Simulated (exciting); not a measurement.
# Core excitons at the Mg K edge of MgTe

Wanted: the near-edge spectrum and the bound core excitons at the Mg K edge of MgTe.

Main program and level: exciting sodium; X-ray absorption, core-level Bethe-Salpeter equation, exchange and statically screened direct term, Tamm-Dancoff, all-electron LAPW+lo PBEsol.

Most raw output is cut from this account.

**1. The starting structure**

Symmetry: F-43m, No. 216, cubic system. Conventional cell: a = 6.464 Å, b = 6.464 Å, c = 6.464 Å, α = 90.00°, β = 90.00°, γ = 90.00°. Te has 4 Mg at 2.80 Å nearest. Mg has 4 Te at 2.80 Å nearest. Farther neighbours and most contacts between anions are not listed.

Coordinates:

```xyz
2
Lattice="0.0000 3.2320 3.2320 3.2320 0.0000 3.2320 3.2320 3.2320 0.0000" Properties=species:S:1:pos:R:3 pbc="T T T"
Te    1.6160    1.6160    1.6160
Mg    0.0000    0.0000    0.0000
```

Differences between curves are given as r.m.s. difference over r.m.s. height.

**2. Ground state**

The species files are the program's own, with muffin-tin radii set in the input.

File input.xml:

```
<input>
  <title>MgTe</title>
  <structure speciespath="." autormt="false" epslat="1.0e-5">
    <crystal>
      <basevect>0.0000000000 6.1075926112 6.1075926112</basevect>
      <basevect>6.1075926112 0.0000000000 6.1075926112</basevect>
      <basevect>6.1075926112 6.1075926112 0.0000000000</basevect>
    </crystal>
    <species speciesfile="Te.xml" rmt="2.300">
      <atom coord="0.2500000000 0.2500000000 0.2500000000"/>
    </species>
    <species speciesfile="Mg.xml" rmt="2.300">
      <atom coord="0.0000000000 0.0000000000 0.0000000000"/>
    </species>
  </structure>
  <groundstate do="fromscratch" xctype="GGA_PBE_SOL" ngridk="4 4 4" rgkmax="7" gmaxvr="14" nempty="8" swidth="0.001" maxscl="100" epsengy="1e-5"/>
</input>
```

Started as:

```sh
$ OMP_NUM_THREADS=1 mpirun -n 4 exciting
```

It took 34 s on 4 MPI ranks of Intel Xeon at 2.50GHz (Skylake/Cascade Lake), shared host.

The mesh shows a gap of 2.30 eV. Core levels (Dirac, from the valence top):

```tsv
atom	level	energy (eV)
Mg	1s1/2	-1251.7
```

**3. A richer basis for the empty states**

Each species file gets more local orbitals, built from u and its energy derivative at 0.15 Ha and u at 0.9 Ha.

input.xml is that of step 2.

File SPECIES.xml, added lines:

```
<lo l="L">  <!-- L = 0, 1, 2 -->
  <wf matchingOrder="0" trialEnergy="0.1500" searchE="false"/>
  <wf matchingOrder="1" trialEnergy="0.1500" searchE="false"/>
  <wf matchingOrder="0" trialEnergy="0.9000" searchE="false"/>
</lo>
```

Started as:

```sh
$ OMP_NUM_THREADS=1 mpirun -n 4 exciting
```

It took 36 s on 4 MPI ranks.

Against the first ground state the total energy moves by -7 meV an atom and the gap by 0.00 eV.

**4. Screening, kernels and BSE for Mg atom 2**

The absorber has 4 Te at 2.80 Å (tetrahedral, site symmetry -43m).

Changes to input.xml since step 3:

```diff
@@ -15,3 +15,20 @@
   </structure>
-  <groundstate do="fromscratch" xctype="GGA_PBE_SOL" ngridk="4 4 4" rgkmax="7" gmaxvr="14" nempty="8" swidth="0.001" maxscl="100" epsengy="1e-5"/>
+  <groundstate do="skip" xctype="GGA_PBE_SOL" ngridk="4 4 4" rgkmax="7" gmaxvr="14" nempty="8" swidth="0.001" maxscl="100" epsengy="1e-5"/>
+  <xs xstype="BSE" ngridk="4 4 4" ngridq="4 4 4" vkloff="0.097 0.273 0.493" rgkmax="7" nempty="29" gqmax="3" lmaxapwwf="5" lmaxemat="2" broad="0.01654" tevout="true">
+    <energywindow intv="45.643 47.260" points="440"/>
+    <screening screentype="full" nempty="50"/>
+    <BSE xas="true" xasspecies="2" xasatom="1" xasedge="K" bsetype="singlet" nstlxas="1 25"/>
+    <qpointset>
+      <qpoint>0 0 0</qpoint>
+    </qpointset>
+    <plan>
+      <doonly task="xsgeneigvec"/>
+      <doonly task="writepmatxs"/>
+      <doonly task="scrgeneigvec"/>
+      <doonly task="scrwritepmat"/>
+      <doonly task="screen"/>
+      <doonly task="scrcoulint"/>
+      <doonly task="exccoulint"/>
+    </plan>
+  </xs>
 </input>
```

File input.xml for the last start (plan only):

```
  <plan>
    <doonly task="bse"/>
  </plan>
```

Started as:

```sh
$ OMP_NUM_THREADS=1 mpirun -n 4 exciting
$ OMP_NUM_THREADS=4 exciting
```

The job ended after 18 min (4 MPI ranks).

Wall time by task: xsgeneigvec 8.1 s, writepmatxs 11 s, scrgeneigvec 5.5 s, scrwritepmat 4.5 s, screen 1.8 min, scrcoulint 4.9 min, exccoulint 9.8 min, bse 47 s.

The Mg K spectrum of Mg atom 2 (energy from the Kohn–Sham onset, core level to the lowest empty state found on the meshes used, 1254.02 eV; the ground-state mesh sets it, and the shifted mesh has its lowest transition 0.59 eV above it; Im ε scaled to the maximum of the singlet run; cut below the end of the band set):

```tsv
E (eV)	Im ε
-4.0	0.02
-3.5	0.03
-3.0	0.04
-2.5	0.05
-2.0	0.07
-1.5	0.10
-1.0	0.17
-0.5	0.36
0.0	0.88
0.5	0.94
1.0	0.79
1.5	0.79
2.0	0.85
2.5	0.64
3.0	0.51
3.5	0.41
4.0	0.38
4.5	0.38
5.0	0.40
5.5	0.40
6.0	0.35
6.5	0.32
7.0	0.33
7.5	0.38
8.0	0.45
8.5	0.50
9.0	0.40
9.5	0.33
10.0	0.28
10.5	0.27
11.0	0.25
11.5	0.24
12.0	0.23
12.5	0.23
13.0	0.27
13.5	0.26
14.0	0.24
14.5	0.24
15.0	0.25
15.5	0.24
16.0	0.21
16.5	0.21
17.0	0.23
17.5	0.23
18.0	0.22
18.5	0.20
19.0	0.17
19.5	0.14
```

Maxima (height): 0.2 eV (1.00), 1.9 eV (0.87), 5.3 eV (0.41), 8.4 eV (0.50), 13.2 eV (0.27) and 17.3 eV (0.23).

The Hamiltonian has 3200 rows. The lowest groups of eigenvalues and the brightest ones, on the scale above (the program counts from the shifted mesh's onset, 0.59 eV higher). Core spinors bring spin-forbidden partners, so dark means forbidden by spin or by symmetry, and the shifted mesh splits states that symmetry would keep together:

```tsv
energy (eV)	states within 10 meV	relative strength
-0.941	2	0.0052
0.044	2	1.00
0.138	2	0.95
0.160	2	0.96
0.216	2	0.014
0.426	2	0.32
0.491	2	0.29
0.531	2	0.28
1.961	2	0.35
```

**5. Independent particles**

Changes to input.xml since step 4:

```diff
@@ -19,3 +19,3 @@
     <screening screentype="full" nempty="50"/>
-    <BSE xas="true" xasspecies="2" xasatom="1" xasedge="K" bsetype="singlet" nstlxas="1 25"/>
+    <BSE xas="true" xasspecies="2" xasatom="1" xasedge="K" bsetype="IP" nstlxas="1 25"/>
     <qpointset>
@@ -24,9 +24,3 @@
     <plan>
-      <doonly task="xsgeneigvec"/>
-      <doonly task="writepmatxs"/>
-      <doonly task="scrgeneigvec"/>
-      <doonly task="scrwritepmat"/>
-      <doonly task="screen"/>
-      <doonly task="scrcoulint"/>
-      <doonly task="exccoulint"/>
+      <doonly task="bse"/>
     </plan>
```

Started as:

```sh
$ OMP_NUM_THREADS=4 exciting
```

It took 3 s on 4 threads.

Maxima (height): 3.7 eV (0.55), 6.3 eV (0.44), 9.8 eV (0.54), 14.2 eV (0.36) and 18.7 eV (0.40); 1 lower ones aren't listed. Against the singlet run the r.m.s. difference is 68 %. Moving the earlier curve by +3.1 eV leaves 41 %. The highest maximum lies at 3.7 eV (0.55), against 0.2 eV (1.00).

**6. Exchange alone**

Changes to input.xml since step 5:

```diff
@@ -19,3 +19,3 @@
     <screening screentype="full" nempty="50"/>
-    <BSE xas="true" xasspecies="2" xasatom="1" xasedge="K" bsetype="IP" nstlxas="1 25"/>
+    <BSE xas="true" xasspecies="2" xasatom="1" xasedge="K" bsetype="RPA" nstlxas="1 25"/>
     <qpointset>
```

Started as:

```sh
$ OMP_NUM_THREADS=4 exciting
```

Wall time 50 s (4 threads).

Maxima (height): 3.7 eV (0.55), 6.3 eV (0.44), 9.8 eV (0.54), 14.2 eV (0.36) and 18.7 eV (0.40); 1 lower ones aren't listed. The spectrum is that of the independent-particle run within 1 %.

**7. A changed run**

In this try the input is made faulty on purpose, to show what that does.

Changes to input.xml since step 6:

```diff
@@ -16,6 +16,6 @@
   <groundstate do="skip" xctype="GGA_PBE_SOL" ngridk="4 4 4" rgkmax="7" gmaxvr="14" nempty="8" swidth="0.001" maxscl="100" epsengy="1e-5"/>
-  <xs xstype="BSE" ngridk="4 4 4" ngridq="4 4 4" vkloff="0.097 0.273 0.493" rgkmax="7" nempty="29" gqmax="3" lmaxapwwf="5" lmaxemat="2" broad="0.01654" tevout="true">
+  <xs xstype="BSE" ngridk="4 4 4" ngridq="4 4 4" vkloff="0.097 0.273 0.493" rgkmax="7" nempty="29" gqmax="0.6" lmaxapwwf="5" lmaxemat="2" broad="0.01654" tevout="true">
     <energywindow intv="45.643 47.260" points="440"/>
     <screening screentype="full" nempty="50"/>
-    <BSE xas="true" xasspecies="2" xasatom="1" xasedge="K" bsetype="RPA" nstlxas="1 25"/>
+    <BSE xas="true" xasspecies="2" xasatom="1" xasedge="K" bsetype="singlet" nstlxas="1 25"/>
     <qpointset>
@@ -24,3 +24,6 @@
     <plan>
-      <doonly task="bse"/>
+      <doonly task="xsgeneigvec"/>
+      <doonly task="screen"/>
+      <doonly task="scrcoulint"/>
+      <doonly task="exccoulint"/>
     </plan>
```

File input.xml for the last start (plan only):

```
  <plan>
    <doonly task="bse"/>
  </plan>
```

Started as:

```sh
$ OMP_NUM_THREADS=1 mpirun -n 4 exciting
$ OMP_NUM_THREADS=4 exciting
```

The job ended after 5.4 min (4 MPI ranks).

Wall time by task: xsgeneigvec 7.8 s, screen 66 s, scrcoulint 3.1 min, exccoulint 5.3 s, bse 56 s.

The input has a fault: the cutoff of the kernels is far too low. The spectrum differs from the singlet run by 41 % r.m.s. The highest maximum lies at 2.4 eV (0.65), against 0.2 eV (1.00). The first bright state moves from 0.04 to 0.13 eV. The kernels miss the short-range part of the Coulomb interaction, its components above their cutoff.

```tsv
E (eV)	first run	this run
-4.0	0.02	0.01
-3.0	0.04	0.02
-2.0	0.07	0.03
-1.0	0.17	0.07
0.0	0.88	0.26
1.0	0.79	0.44
2.0	0.85	0.57
3.0	0.51	0.59
4.0	0.38	0.40
5.0	0.40	0.38
6.0	0.35	0.40
7.0	0.33	0.32
8.0	0.45	0.40
9.0	0.40	0.55
10.0	0.28	0.42
11.0	0.25	0.33
12.0	0.23	0.31
13.0	0.27	0.31
14.0	0.24	0.32
15.0	0.25	0.31
16.0	0.21	0.30
17.0	0.23	0.30
18.0	0.22	0.32
19.0	0.17	0.28
```

**8. From independent particles to the full kernel**

```tsv
level	curve passes 0.15 (eV)	highest maximum (eV)	its height
IP	1.1	3.7	0.55
RPA	1.1	3.7	0.55
singlet	-1.0	0.2	1.00
```

```tsv
E (eV)	IP	RPA	singlet
-4.0	0.01	0.01	0.02
-3.0	0.01	0.01	0.04
-2.0	0.02	0.02	0.07
-1.0	0.02	0.02	0.17
0.0	0.05	0.05	0.88
1.0	0.15	0.14	0.79
2.0	0.24	0.24	0.85
3.0	0.43	0.42	0.51
4.0	0.52	0.51	0.38
5.0	0.40	0.40	0.40
6.0	0.43	0.43	0.35
7.0	0.38	0.38	0.33
8.0	0.32	0.32	0.45
9.0	0.41	0.41	0.40
10.0	0.54	0.54	0.28
11.0	0.45	0.45	0.25
12.0	0.38	0.38	0.23
13.0	0.34	0.34	0.27
14.0	0.36	0.36	0.24
15.0	0.34	0.34	0.25
16.0	0.36	0.36	0.21
17.0	0.32	0.32	0.23
18.0	0.37	0.37	0.22
19.0	0.39	0.39	0.17
```

**9. Summary of results**

| Property | Result |
| --- | --- |
| absorber and edge | Mg K, atom 2 |
| surroundings | 4 Te at 2.80 Å (tetrahedral, site symmetry -43m) |
| first bright state | 0.04 eV from the Kohn–Sham onset, on this mesh |
| highest maximum | 0.2 eV |
| cost of the BSE run | 18 min on 4 MPI ranks of Intel Xeon at 2.50GHz (Skylake/Cascade Lake), shared host; the last task ran on as many threads |

What this shows: Is a core exciton bound? Undecided on this mesh: the first bright state (over 5 % of the brightest) lies at 0.04 eV from the Kohn–Sham onset and at -0.54 eV from the lowest bare transition of its own mesh; weaker or dark states reach down to -0.94 eV. Exchange alone changes the independent-particle spectrum by 0.2 % r.m.s. With 64 k points the binding energies are rough, and fine structure above the first lines is partly noise of the mesh. The kernel cutoff is low for a compact core orbital, so the effect of exchange is a lower bound. The zero comes from the unshifted 4×4×4 ground-state mesh; it is exact only where the band minimum lies on that mesh. The Kohn–Sham onset, 1254 eV, is no photon energy (tabulated edge of the element: 1303 eV): the scale needs a rigid shift. Bands and screening come from semilocal DFT, whose small gap overscreens. Vibrations and energy-dependent lifetimes are left out. The structure is a Materials Project entry, computed there, and may be a hypothetical form.

[Logs are printed without paths, hosts, clocks, repeated set-up lines and the standing remarks that a program may print on its own settings, such as how far it seeks lower states.]

[Hosts, paths, dates, database ids (printed as entryN), source tags and the programs' standing remarks are cut or masked in the printed files.]
